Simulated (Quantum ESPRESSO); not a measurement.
Computed results, one entry a study.

```cif
data_agi
_symmetry_space_group_name_H-M 'P6_3mc'
_symmetry_Int_Tables_number 186
_cell_length_a 4.5900
_cell_length_b 4.5900
_cell_length_c 7.5200
_cell_angle_alpha 90.000
_cell_angle_beta 90.000
_cell_angle_gamma 120.000
_cell_volume 137.21
loop_
_atom_site_label
_atom_site_type_symbol
_atom_site_symmetry_multiplicity
_atom_site_Wyckoff_symbol
_atom_site_fract_x
_atom_site_fract_y
_atom_site_fract_z
_atom_site_occupancy
I1 I 2 b 0.33333 0.66667 0.50000 1
Ag1 Ag 2 b 0.33333 0.66667 0.13000 1
_calc_subject 'Dielectric function and optical constants of AgI (Iodargyrite)'
_calc_method 'DFT, PBE, plane waves with norm-conserving potentials (PseudoDojo), scalar-relativistic, independent-particle optical response without local fields and without the non-local commutator (and 2 further levels or steps)'
_calc_program 'Quantum ESPRESSO 7.5'
_calc_settings_of_one_run 'response mesh 8×8×4, line width 0.3 eV, cutoff 90 Ry'
_calc_cost '4 runs, 25 min in all on 4 MPI ranks of Arm Neoverse V1, shared host (the runs of this entry)'
_calc_notes 'The database entry behind the starting cell is an old determination (1935). The mesh misses the corner K of the hexagonal zone, so gaps read from it can be too wide where band edges lie there. Excitons and phonon-assisted transitions are missing, and so are local fields; PBE gaps are as a rule too small, which pulls the onset down and ε∞ up. Spin-orbit coupling is left out although heavy atoms are present. epsilon.x leaves out the commutator of the non-local potential, so its intensities are off, as a rule too high.'
_calc_electronic_dielectric_constant_eps_infinity_mean_over_x_y_and_z_by_symmetry_where_fewer_were_run_independent_particles '5.12'
_calc_main_peak_of_im_epsilon_first_axis '6.12 eV'
```

[Machine, clock, banner and «Message from routine» lines are left out of the logs.]

[Logs are printed without paths, hosts, clocks, repeated set-up lines and the standing remarks that a program may print on its own settings, such as how far it seeks lower states.]

[Hosts, paths, dates, database ids (printed as entryN), source tags and the programs' standing remarks are cut or masked in the printed files.]
